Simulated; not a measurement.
Records of electronic-structure calculations.

Lattice dynamics of MgS (F-43m). Symmetry: F-43m, No. 216, cubic system. Conventional cell: a = 5.652 Å, b = 5.652 Å, c = 5.652 Å, α = 90.00°, β = 90.00°, γ = 90.00°. Nearest to Mg lie 4 S at 2.45 Å. S has 4 Mg at 2.45 Å nearest. Farther neighbours and most contacts between anions are not listed. The calculation used DFT PBEsol, scalar-relativistic, plane waves, PAW, with cutoff 420 eV, 8×8×8 k-mesh, 4×4×4 q-mesh, fixed occupations in one of its runs. The space group (within 0.01 Å) is F-43m and the volume per atom is 22.6 Å³. The gap on the k-mesh is 3.32 eV and the highest optical mode at the zone centre (no LO-TO term) is 332 cm⁻¹. The top of the zone-centre spectrum with the field is 422 cm⁻¹. The lowest optical zone-centre mode is 332 cm⁻¹. The mean high-frequency dielectric constant is 4.14, the mean static dielectric constant is 6.69 and the largest Born charge (third of the trace) is 1.89 e. The lowest mode on the q mesh (acoustic modes at Γ apart) is 59.3 cm⁻¹, the highest frequency on the path or at a solved wavevector is 422 cm⁻¹ and the zero-point energy per atom is 45.2 meV. The heat capacity at 300 K is 21.9 J/(mol atoms K). The vibrational entropy at 300 K is 26.1 J/(mol atoms K), the Debye temperature (second moment) is 493 K and the imaginary modes on the 4×4×4 q mesh are none. It took 2 runs, 2.4 min in all on 4 threads of AMD EPYC 7R43, shared host (the runs of this entry). The structure is a minimum as far as tested: no mode is imaginary at the 8 irreducible wavevectors of the 4×4×4 mesh, and the softest away from the acoustic zeros lies at 59 cm⁻¹. Without the field, the optical modes at Γ form one degenerate level at 332 cm⁻¹. The program's warnings: phonon interpolation lacks quadrupole term. The program warns that the interpolation holds no quadrupole term, so branches close to Γ can be off in this crystal. With the macroscopic field of the longitudinal modes the top of the zone-centre spectrum lies at 422 cm⁻¹, against 332 cm⁻¹ without it. Averaged over orientations, the strongest Raman line at 532 nm and 300 K is at 332 cm⁻¹, among the modes without the field; their longitudinal partners can be Raman active too. These are harmonic frequencies at zero temperature: anharmonic shifts, linewidths and thermal expansion are left out.

```xyz
2
Lattice="0.0000 2.8260 2.8260 2.8260 0.0000 2.8260 2.8260 2.8260 0.0000" Properties=species:S:1:pos:R:3 pbc="T T T"
Mg    0.0000    0.0000    0.0000
S     4.2389    4.2389    4.2389
```

[Logs are printed without paths, hosts, clocks, repeated set-up lines and the standing remarks that a program may print on its own settings, such as how far it seeks lower states.]

[Hosts, paths, dates, database ids (printed as entryN), source tags and the programs' standing remarks are cut or masked in the printed files.]
